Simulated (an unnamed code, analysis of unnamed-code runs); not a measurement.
# H_i (bond centre, by S) in Al2ZnS4 (Fd-3m), charge 0

Aim: the structure, spin and electronic states of H_i (bond centre, by S) in Al2ZnS4 (Fd-3m) with charge 0. The model is a cell of 56 host atoms with 1 H put in.

Method: plane-wave PAW DFT, PBEsol; relaxation and single points of a defect supercell, in the unnamed code.

### Step 1. Set-up

The cell holds 57 atoms: 16 Al, 8 Zn, 32 S and 1 H. Cell: a = 9.974 Å, b = 9.974 Å, c = 9.974 Å, α = 90.0°, β = 90.0°, γ = 90.0°. It derives from Al2ZnS4 (space group Fd-3m). Nearest the centre at fractional (0.317, 0.683, 0.683): H57 at 0.00 Å, S26 at 1.16 Å, Zn18 at 1.16 Å, S34 at 2.92 Å, S54 at 2.92 Å, S50 at 2.92 Å, Al12 at 3.18 Å, Al1 at 3.18 Å.

Known beforehand: the electronic dielectric constant, 6.54, and the static one, 11.03, from a response run on this crystal (DFPT, PBEsol) at that run's own cell.

The cell's shortest repeat is 10.0 Å.

Spin is on, and the cell's moment is fixed at 1 μB.

### Step 2. Geometry, PBEsol

Random displacements of about 0.05 Å break the site symmetry at the start, so that the relaxation can reach a distorted minimum if there is one. Forces are taken at the zone centre alone. The electron count is odd, so at least one spin is unpaired; this run locks the moment at 1 μB.

File q0_M1.relax_smeared/input.yaml:

```yaml
crystal:
  lattice:
    - [9.97351626, 0.0, 0.0]
    - [0.0, 9.97351626, 0.0]
    - [0.0, 0.0, 9.97351626]
  atoms:
    - { symbol: Al, position: [0.375, 0.375, 0.625] }
    - { symbol: Al, position: [0.375, 0.875, 0.125] }
    - { symbol: Al, position: [0.875, 0.375, 0.125] }
    - { symbol: Al, position: [0.875, 0.875, 0.625] }
    - { symbol: Al, position: [0.375, 0.125, 0.875] }
    - { symbol: Al, position: [0.375, 0.625, 0.375] }
    - { symbol: Al, position: [0.875, 0.125, 0.375] }
    - { symbol: Al, position: [0.875, 0.625, 0.875] }
    - { symbol: Al, position: [0.125, 0.125, 0.625] }
    - { symbol: Al, position: [0.125, 0.625, 0.125] }
    - { symbol: Al, position: [0.625, 0.125, 0.125] }
    - { symbol: Al, position: [0.625, 0.625, 0.625] }
    - { symbol: Al, position: [0.125, 0.375, 0.875] }
    - { symbol: Al, position: [0.125, 0.875, 0.375] }
    - { symbol: Al, position: [0.625, 0.375, 0.375] }
    - { symbol: Al, position: [0.625, 0.875, 0.875] }
    - { symbol: Zn, position: [0.25, 0.25, 0.25] }
    - { symbol: Zn, position: [0.25, 0.75, 0.75] }
    - { symbol: Zn, position: [0.75, 0.25, 0.75] }
    - { symbol: Zn, position: [0.75, 0.75, 0.25] }
    - { symbol: Zn, position: [0.0, 0.0, 0.0] }
    - { symbol: Zn, position: [0.0, 0.5, 0.5] }
    - { symbol: Zn, position: [0.5, 0.0, 0.5] }
    - { symbol: Zn, position: [0.5, 0.5, 0.0] }
    - { symbol: S, position: [0.38407402, 0.11592598, 0.11592598] }
    - { symbol: S, position: [0.38407402, 0.61592598, 0.61592598] }
    - { symbol: S, position: [0.88407402, 0.11592598, 0.61592598] }
    - { symbol: S, position: [0.88407402, 0.61592598, 0.11592598] }
    - { symbol: S, position: [0.36592598, 0.36592598, 0.86592598] }
    - { symbol: S, position: [0.36592598, 0.86592598, 0.36592598] }
    - { symbol: S, position: [0.86592598, 0.36592598, 0.36592598] }
    - { symbol: S, position: [0.86592598, 0.86592598, 0.86592598] }
    - { symbol: S, position: [0.38407402, 0.38407402, 0.38407402] }
    - { symbol: S, position: [0.38407402, 0.88407402, 0.88407402] }
    - { symbol: S, position: [0.88407402, 0.38407402, 0.88407402] }
    - { symbol: S, position: [0.88407402, 0.88407402, 0.38407402] }
    - { symbol: S, position: [0.36592598, 0.13407402, 0.63407402] }
    - { symbol: S, position: [0.36592598, 0.63407402, 0.13407402] }
    - { symbol: S, position: [0.86592598, 0.13407402, 0.13407402] }
    - { symbol: S, position: [0.86592598, 0.63407402, 0.63407402] }
    - { symbol: S, position: [0.13407402, 0.36592598, 0.63407402] }
    - { symbol: S, position: [0.13407402, 0.86592598, 0.13407402] }
    - { symbol: S, position: [0.63407402, 0.36592598, 0.13407402] }
    - { symbol: S, position: [0.63407402, 0.86592598, 0.63407402] }
    - { symbol: S, position: [0.13407402, 0.13407402, 0.86592598] }
    - { symbol: S, position: [0.13407402, 0.63407402, 0.36592598] }
    - { symbol: S, position: [0.63407402, 0.13407402, 0.36592598] }
    - { symbol: S, position: [0.63407402, 0.63407402, 0.86592598] }
    - { symbol: S, position: [0.11592598, 0.38407402, 0.11592598] }
    - { symbol: S, position: [0.11592598, 0.88407402, 0.61592598] }
    - { symbol: S, position: [0.61592598, 0.38407402, 0.61592598] }
    - { symbol: S, position: [0.61592598, 0.88407402, 0.11592598] }
    - { symbol: S, position: [0.11592598, 0.11592598, 0.38407402] }
    - { symbol: S, position: [0.11592598, 0.61592598, 0.88407402] }
    - { symbol: S, position: [0.61592598, 0.11592598, 0.88407402] }
    - { symbol: S, position: [0.61592598, 0.61592598, 0.38407402] }
  supercell: [1, 1, 1]
  defects:
    - { interstitial: { symbol: H, position: [0.317188, 0.682812, 0.682812] } }
basis:
  ecutwfc: 420
  xc_grid: 2
hamiltonian:
  xc: pbesol
  pseudopotentials: { kind: paw, paw: { folder: soft_1 }, xc_functional: pbe }
kpoints:
  mp_grid: { grid: [1, 1, 1] }
magnetization:
  spin_polarized: true
  initial_magnetization: 1
  spin_locking: { lock_magnetization: hard }
scf:
  occupations: { method: fermi_dirac, width: 0.01 }
  max_iter: 60
output:
  forces: true
  charged_corrections: { epsilon: 6.54, static_epsilon: 11.03 }
relax:
  f_tol: 0.01
  max_steps: 80
  random_displacement: { amplitude: 0.05, seed: 2321 }
checkpoint:
  write: "../q0_M1.relax_smeared.run"
  compress: false
  write_wavefunctions: true
  write_every: 100000
```

Command:

```sh
dft run input.yaml --threads 4 --pin off --max-ram 7536MiB --backend cpu --events-out ev --progress --plain --runs-dir out
```

Numbers of over 12 decimals in the logs are rounded to 6 here.

The program printed:

```text
[... repeated set-up lines and file paths are left out, and long positions are rounded to six places ...]
Engine: dft, aarch64-unknown-linux-gnu
Pseudopotentials: kind: paw
Pseudopotential: Al, paw, valence charge 3, recommended cutoff 420 eV (normal), soft_1/Al.paw
Pseudopotential: Zn, paw, valence charge 12, recommended cutoff 420 eV (normal), soft_1/Zn.paw
Pseudopotential: S, paw, valence charge 6, recommended cutoff 420 eV (normal), soft_1/S.paw
Pseudopotential: H, paw, valence charge 1, recommended cutoff 420 eV (normal), soft_1/H.paw
Functional definition: PBEsol
  exchange = pbesol_x
  correlation = pbesol_c
Crystal: 57 atoms, lattice volume = 992.076 Å³
Basis set: ecut = 420 eV, 19381 PW (Γ), exchange–correlation on 144×144×144 points (8 copies of the dense FFT grid, shifted against one another)
Bands: 226, of which v1, the nominal top of the filled ones, is band 169 counted from 1 (168 counted from 0)
Symmetry: 1 space group operations
k-points: 1
Non-local potential: Al, projectors of the file, l = 0: 2, l = 1: 2, l = 2: 1
Non-local potential: Zn, projectors of the file, l = 0: 2, l = 1: 2, l = 2: 3, l = 3: 1
Non-local potential: S, projectors of the file, l = 0: 2, l = 1: 2, l = 2: 1
Non-local potential: H, projectors of the file, l = 0: 2, l = 1: 1
PAW form: soft (Blöchl's): semilocal exchange-correlation on the pseudo side does not see the compensation charge
PAW frozen core: Al, regenerated for the run's functional, and the local potential with it (the file was generated under x = pbe(κ = 0.804, μ = 0.219515), c = pbe(β = 0.066725))
PAW frozen core: Zn, regenerated for the run's functional, and the local potential with it (the file was generated under x = pbe(κ = 0.804, μ = 0.219515), c = pbe(β = 0.066725))
PAW frozen core: S, regenerated for the run's functional, and the local potential with it (the file was generated under x = pbe(κ = 0.804, μ = 0.219515), c = pbe(β = 0.066725))
PAW one-centre angular grid: Al, 110 points (default); XC on 64 Gauss nodes
PAW one-centre angular grid: Zn, 590 points (default); XC on 64 Gauss nodes
PAW one-centre angular grid: S, 110 points (default); XC on 64 Gauss nodes
PAW one-centre angular grid: H, 110 points (default); XC on 64 Gauss nodes
Initial density: superposition of atomic densities (chi_scale 0.1, normalization cell, long waves kept (reshape's long-wave potential 0.09 eV rms))
Starting moments: Σ|m| = 1 μB on 57 of 57 sites
Initial wavefunctions: pseudopotential atomic-orbital guess
Functional: x = pbesol(κ = 0.804, μ = 0.123457), c = pbesol(β = 0.046)
SCF iter   1: F=—  HF=-63028.914736 eV  |F-HF|=—  |Δ(HF+E_count)|=         —  Δρ=2.63e-2 (↑2.52e-2 ↓2.63e-2)  dr2=1.99e1  dr2_m=1.06e-2  M=1.000 μB ∫|m|=1.003 μB  β_m=0.30  ethr=3.10e-3  ⟨swp⟩=11.0  Hψ=3020  notcnv=0  defer=55
preconditioner: auto → Resta (q_TF=auto, 2.279 Å⁻¹)  ε∞=4.7  [insulator: Δε(μ)=0.167 eV  Ē_g=11.226 eV  σ=0.010 eV  W_gap=1.00  n_scr=202 (ndim 8)  ℏωp=21.6 eV  f_vac=0.000  D(μ)=0.05/eV (n_scr^D=0)  ε∞_Penn≈4.7]
spin=Collinear: Resta preconditioning applied to the charge; magnetization (m = ρ↑ − ρ↓) channel mixes plain (no charge-response kernel on spin).
SCF iter   2: F=—  HF=-63025.186071 eV  |F-HF|=—  |Δ(HF+E_count)|=    3.73e0  Δρ=1.58e-2 (↑1.51e-2 ↓1.58e-2)  dr2=8.07e0  dr2_m=6.60e-3  M=1.000 μB ∫|m|=1.007 μB  β_m=0.50  ethr=3.10e-3  ⟨swp⟩=2.0  Hψ=801  notcnv=0  defer=101
SCF iter   3: F=—  HF=-63022.857259 eV  |F-HF|=—  |Δ(HF+E_count)|=    2.33e0  Δρ=5.61e-3 (↑5.33e-3 ↓5.61e-3)  dr2=9.12e-1  dr2_m=1.05e-3  M=1.000 μB ∫|m|=1.035 μB  β_m=0.52  ethr=2.39e-3  ⟨swp⟩=2.5  Hψ=790  notcnv=0  defer=102
SCF iter   4: F=—  HF=-63022.675558 eV  |F-HF|=—  |Δ(HF+E_count)|=   1.82e-1  Δρ=2.36e-3 (↑2.36e-3 ↓2.17e-3)  dr2=1.29e-1  dr2_m=1.02e-3  M=1.000 μB ∫|m|=1.056 μB  β_m=0.76  ethr=2.71e-4  ⟨swp⟩=3.0  Hψ=1012  notcnv=0  defer=102
SCF iter   5: F=—  HF=-63022.688257 eV  |F-HF|=—  |Δ(HF+E_count)|=   1.27e-2  Δρ=8.85e-4 (↑8.85e-4 ↓5.36e-4)  dr2=2.59e-2  dr2_m=9.19e-4  M=1.000 μB ∫|m|=1.068 μB  β_m=0.68  ethr=3.84e-5  ⟨swp⟩=3.5  Hψ=1009  notcnv=0  defer=102
SCF iter   6: F=—  HF=-63022.686445 eV  |F-HF|=—  |Δ(HF+E_count)|=   1.81e-3  Δρ=4.02e-4 (↑4.02e-4 ↓2.88e-4)  dr2=3.39e-3  dr2_m=1.09e-4  M=1.000 μB ∫|m|=1.067 μB  β_m=0.66  ethr=7.69e-6  ⟨swp⟩=3.5  Hψ=979  notcnv=0  defer=102
SCF iter   7: F=—  HF=-63022.686667 eV  |F-HF|=—  |Δ(HF+E_count)|=   2.22e-4  Δρ=2.20e-4 (↑2.20e-4 ↓1.60e-4)  dr2=1.41e-3  dr2_m=4.37e-5  M=1.000 μB ∫|m|=1.068 μB  β_m=0.71  ethr=1.00e-6  ⟨swp⟩=3.0  Hψ=792  notcnv=0  defer=102
SCF iter   8: F=—  HF=-63022.687599 eV  |F-HF|=—  |Δ(HF+E_count)|=   9.32e-4  Δρ=6.49e-5 (↑6.49e-5 ↓5.58e-5)  dr2=1.51e-4  dr2_m=1.06e-6  M=1.000 μB ∫|m|=1.068 μB  β_m=0.80  ethr=4.20e-7  ⟨swp⟩=3.0  Hψ=759  notcnv=0  defer=102
SCF iter   9: F=—  HF=-63022.687682 eV  |F-HF|=—  |Δ(HF+E_count)|=   8.34e-5  Δρ=2.20e-5 (↑2.20e-5 ↓1.50e-5)  dr2=1.18e-5  dr2_m=4.53e-7  M=1.000 μB ∫|m|=1.068 μB  β_m=0.85  ethr=4.48e-8  ⟨swp⟩=3.0  Hψ=732  notcnv=0  defer=102
SCF iter  10: F=—  HF=-63022.687689 eV  |F-HF|=—  |Δ(HF+E_count)|=   6.98e-6  Δρ=1.50e-5 (↑1.50e-5 ↓1.42e-5)  dr2=4.66e-6  dr2_m=2.23e-8  M=1.000 μB ∫|m|=1.068 μB  β_m=0.76  ethr=7.42e-10  ⟨swp⟩=5.0  Hψ=1702  notcnv=0
SCF iter  11: F=-63022.687687 eV  HF=-63022.687689 eV  |F-HF|=1.26e-6  |Δ(HF+E_count)|=   7.98e-7  Δρ=7.31e-6 (↑7.31e-6 ↓7.20e-6)  dr2=1.13e-6  dr2_m=2.60e-9  M=1.000 μB ∫|m|=1.068 μB  ethr=7.42e-10  ⟨swp⟩=5.0  Hψ=1476  notcnv=0
SCF 1 converged in 11 iterations: F = -63022.687687 eV  dr2 = 1.13e-6
  greatest PAW one-centre occupation: 0.985 electrons in one spin orbital (limit 2), on the Zn atom at site 17 (counted from 0), in its partial waves of l = 2
relax step   1: F+E_penalty+E_count = -63022.68768736 eV  Δ(F+E_penalty+E_count) = +0.000e0 eV  max|allowed force component| = 9.306e0 eV/Å  Δτ_max = 0.0000 Å  (11 SCF iters, dr2 threshold 2.50e-6 eV, accepted)
[... the SCF cycles and remarks between the steps are left out from here to the last step ...]
relax step   2: F+E_penalty+E_count = -63025.85180101 eV  Δ(F+E_penalty+E_count) = -3.164e0 eV  max|allowed force component| = 4.372e0 eV/Å  Δτ_max = 0.1805 Å  (6 SCF iters, dr2 threshold 1.00e-4 eV, accepted)
relax step   3: F+E_penalty+E_count = -63027.50873456 eV  Δ(F+E_penalty+E_count) = -1.657e0 eV  max|allowed force component| = 1.612e0 eV/Å  Δτ_max = 0.1915 Å  (6 SCF iters, dr2 threshold 1.00e-4 eV, accepted)
relax step   4: F+E_penalty+E_count = -63027.93998538 eV  Δ(F+E_penalty+E_count) = -4.313e-1 eV  max|allowed force component| = 3.978e-1 eV/Å  Δτ_max = 0.1971 Å  (6 SCF iters, dr2 threshold 1.00e-4 eV, accepted)
relax step   5: F+E_penalty+E_count = -63027.98528058 eV  Δ(F+E_penalty+E_count) = -4.530e-2 eV  max|allowed force component| = 8.488e-2 eV/Å  Δτ_max = 0.1400 Å  (7 SCF iters, dr2 threshold 9.89e-6 eV, accepted)
relax step   6: F+E_penalty+E_count = -63027.98900445 eV  Δ(F+E_penalty+E_count) = -3.724e-3 eV  max|allowed force component| = 6.247e-2 eV/Å  Δτ_max = 0.0328 Å  (7 SCF iters, dr2 threshold 4.50e-7 eV, accepted)
relax step   7: F+E_penalty+E_count = -63027.98950377 eV  Δ(F+E_penalty+E_count) = -4.993e-4 eV  max|allowed force component| = 4.174e-2 eV/Å  Δτ_max = 0.0130 Å  (7 SCF iters, dr2 threshold 2.44e-7 eV, accepted)
relax step   8: F+E_penalty+E_count = -63027.98986309 eV  Δ(F+E_penalty+E_count) = -3.593e-4 eV  max|allowed force component| = 5.993e-3 eV/Å  Δτ_max = 0.0173 Å  (5 SCF iters, dr2 threshold 7.78e-7 eV, accepted)
iter 1 solved again at ethr=9.61e-11 eV; its pass at ethr=3.10e-3 eV (dr2=3.24e-7 eV) is discarded
SCF iter   1: F=—  HF=-63027.989863 eV  |F-HF|=—  |Δ(HF+E_count)|=         —  Δρ=3.11e-6 (↑2.98e-6 ↓3.11e-6)  dr2=3.24e-7  dr2_m=1.60e-9  M=1.000 μB ∫|m|=1.093 μB  β_m=0.30  ethr=9.61e-11  ⟨swp⟩=1.0  Hψ=1254  notcnv=0  defer=98
SCF iter   2: F=—  HF=-63027.989863 eV  |F-HF|=—  |Δ(HF+E_count)|=   6.94e-8  Δρ=1.30e-6 (↑1.30e-6 ↓1.23e-6)  dr2=1.12e-7  dr2_m=9.56e-10  M=1.000 μB ∫|m|=1.093 μB  β_m=0.36  ethr=9.61e-11  ⟨swp⟩=2.0  Hψ=557  notcnv=0  defer=98
iter 3 did not close the SCF: its close was put off for a magnetic moment that had not settled (scf_convergence_deferred on its scf_iter line)
SCF iter   3: F=-63027.989863 eV  HF=-63027.989863 eV  |F-HF|=4.74e-9  |Δ(HF+E_count)|=   8.31e-9  Δρ=9.03e-7 (↑9.03e-7 ↓8.26e-7)  dr2=5.16e-8  dr2_m=4.48e-10  M=1.000 μB ∫|m|=1.093 μB  β_m=0.68  ethr=2.97e-11  ⟨swp⟩=4.0  Hψ=1207  notcnv=0
SCF iter   4: F=-63027.989863 eV  HF=-63027.989863 eV  |F-HF|=8.73e-11  |Δ(HF+E_count)|=   1.52e-8  Δρ=1.99e-7 (↑1.99e-7 ↓1.96e-7)  dr2=1.92e-9  dr2_m=4.24e-12  M=1.000 μB ∫|m|=1.093 μB  ethr=1.53e-11  ⟨swp⟩=2.0  Hψ=1414  notcnv=0
SCF 9 converged in 4 iterations: F = -63027.989863 eV  dr2 = 1.92e-9
relax step   9: F+E_penalty+E_count = -63027.98986333 eV  Δ(F+E_penalty+E_count) = -2.412e-7 eV  max|allowed force component| = 6.013e-3 eV/Å  Δτ_max = 0.0000 Å  (4 SCF iters, accepted)
NSCF: frozen V_eff on 1 k-points
the band table was solved once a step of the walk had ended and its energy, with any forces and stress, was formed, with the checks that follow a solve (2252 applications of the Hamiltonian). They found nothing against the state; [...]
SCF converged after 4 iterations
Magnetization: 1.0000 μB (169.0000 up, 168.0000 down)
Absolute magnetization: 1.1036 μB (∫|ρ↑−ρ↓|, with the PAW one-centre terms)
Spin contamination: 0.0013 ħ² per cell (⟨S²⟩ above its minimum at these occupations)
Per-site moments (μB) at R_I (Å): [(0.00255262, 0.971759), (0.00278187, 0.980033), (0.00136989, 0.989937), [... 54 left out ...]
Free energy (F): -63027.989863 eV
Harris-Foulkes:  -63027.989863 eV  (|F-HF|=8.73e-11)
Internal energy: -63027.989863 eV  (E = F + TS)
E sigma→0 (E₀):  -63027.989863 eV
Fermi energy:    8.202921 (↑ 8.241669, ↓ 7.280620) eV
--- Per-component energies (eV) ---
  E_band       = 311.105343
  E_kinetic    = 5030.479745
  E_local      = -22229.654596  (includes V_loc(G=0)·N_el)
  E_nonlocal   = 7816.351444
  E_hartree    = 8498.539292
  E_xc         = -4085.230720
  E_vxc        = -3587.570267  (∫ρ·V_xc dr)
  E_paw        = -41135.227922  (= ΣΔE_a)
  E_vpaw       = -3715.574209  (= ΣTr[D̂ρ^β])
  E_aug_tail   = -0.002788  (compensation charges beyond the density's cutoff)
  E_ewald      = -16931.911770
  E_core_change = 8.667452  (= ΣΔE_core)
  E_smearing   = -0.000000  (= −TS)
  E_closure    = 0.000000  (closes the sum)
  Σ components = -63027.989863   (vs F -63027.989863, Δ=0.00e0)
--- Forces (eV/Å), atoms counted from 1 ---
  atom   1  Al    -0.00034555     0.00436692    -0.00137533
  atom   2  Al    -0.00064388     0.00228873    -0.00196403
  [... 3 atoms left out ...]
  atom   6  Al    -0.00049657    -0.00190154     0.00601288
  [... 5 atoms left out ...]
  atom  12  Al    -0.00350617     0.00082355     0.00155878
  [... 5 atoms left out ...]
  atom  18  Zn    -0.00063274     0.00053491    -0.00129766
  [... 7 atoms left out ...]
  atom  26  S     -0.00370659     0.00280575    -0.00091206
  [... 7 atoms left out ...]
  atom  34  S      0.00056062    -0.00018659     0.00069295
  [... 13 atoms left out ...]
  atom  48  S     -0.00089715    -0.00025675     0.00094516
  [... 1 atom left out ...]
  atom  50  S      0.00064927     0.00094559     0.00020761
  [... 3 atoms left out ...]
  atom  54  S      0.00085126    -0.00017154     0.00144581
  [... 2 atoms left out ...]
  atom  57  H      0.00124868    -0.00152418    -0.00235348
  max |Σ_I F_I| component: 2.22e-5 eV/Å
--- Band table (eV) ---
  k-point 0 ↑: bands = ["-7.7631", "-7.2125", "-6.9301", "-6.9294", [... 218 left out ...] "13.5497", "13.5505", "13.5693", "13.5891"]
  k-point 0 ↓: bands = ["-7.7318", "-7.1253", "-6.9144", "-6.9139", [... 218 left out ...] "13.5690", "13.5716", "13.5858", "13.6264"]
--- Relaxed structure (9 steps of the walk, 9 accepted, 0 SCFs on fresh bases) ---
  F+E_penalty+E_count = -63027.98986333 eV   max|allowed force component| = 6.013e-3 eV/Å
  atoms:
    - { symbol: Al, position: [0.378738, 0.364529, 0.621857] }
    - { symbol: Al, position: [0.376250, 0.877351, 0.127811] }
    [... 3 atoms left out ...]
    - { symbol: Al, position: [0.378666, 0.621396, 0.365012] }
    [... 5 atoms left out ...]
    - { symbol: Al, position: [0.635460, 0.621228, 0.621769] }
    [... 5 atoms left out ...]
    - { symbol: Zn, position: [0.214444, 0.785611, 0.786178] }
    [... 7 atoms left out ...]
    - { symbol: S, position: [0.400388, 0.599633, 0.600193] }
    [... 7 atoms left out ...]
    - { symbol: S, position: [0.384864, 0.889616, 0.890069] }
    [... 13 atoms left out ...]
    - { symbol: S, position: [0.633523, 0.633599, 0.863699] }
    [... 1 atom left out ...]
    - { symbol: S, position: [0.110539, 0.889417, 0.615668] }
    [... 3 atoms left out ...]
    - { symbol: S, position: [0.110439, 0.615154, 0.889976] }
    [... 2 atoms left out ...]
    - { symbol: H, position: [0.315704, 0.685065, 0.686602] }
```

Wall time 84 s (4 threads of Arm Neoverse V2, shared host); peak memory 1.6 GiB.

The steps of the relaxation:

```
step  energy less that of the first step (eV)  largest force component (eV/Å)
   1                                   0.0000                          9.3065
   2                                  -3.1641                          4.3720
   3                                  -4.8210                          1.6116
   4                                  -5.2523                          0.3978
   5                                  -5.2976                          0.0849
   6                                  -5.3013                          0.0625
   7                                  -5.3018                          0.0417
   8                                  -5.3022                          0.0060
   9                                  -5.3022                          0.0060
```

The atoms that moved most (Å, from the sites as typed, ahead of the random displacement, the mean shift of all atoms taken out):

```
atom      dx      dy      dz  length
Zn18  -0.357   0.358   0.358   0.620
 S26   0.160  -0.160  -0.160   0.277
Al12   0.102  -0.035  -0.035   0.113
 Al1   0.035  -0.102  -0.034   0.113
 Al6   0.034  -0.033  -0.102   0.113
 S34   0.005   0.058   0.057   0.081
 S54  -0.058  -0.005   0.056   0.081
 S50  -0.057   0.056  -0.005   0.080
```

The largest force component ends at 0.0060 eV/Å, within the tolerance of 0.01 eV/Å. The energy fell by 5.30 eV, counted from the randomly displaced start.

Neighbours of H57 at the end:

| atom | distance (Å) |
| --- | --- |
| S26 | 1.477 |
| Zn18 | 1.735 |
| S34 | 2.959 |
| S54 | 2.965 |
| S50 | 2.973 |
| Al12 | 3.316 |
| Al1 | 3.321 |
| Al6 | 3.329 |

[end of part 1 of 2]

[Logs are printed without paths, hosts, clocks, repeated set-up lines and the standing remarks that a program may print on its own settings, such as how far it seeks lower states.]

[Hosts, paths, dates, database ids (printed as entryN), source tags and the programs' standing remarks are cut or masked in the printed files.]

[A defect's name tells the site on which it was built; relaxed atoms can leave that site.]

[For some hosts the program warned that the k-mesh of the response run may be too coarse for force constants and the static dielectric constant; such warnings are not shown here.]
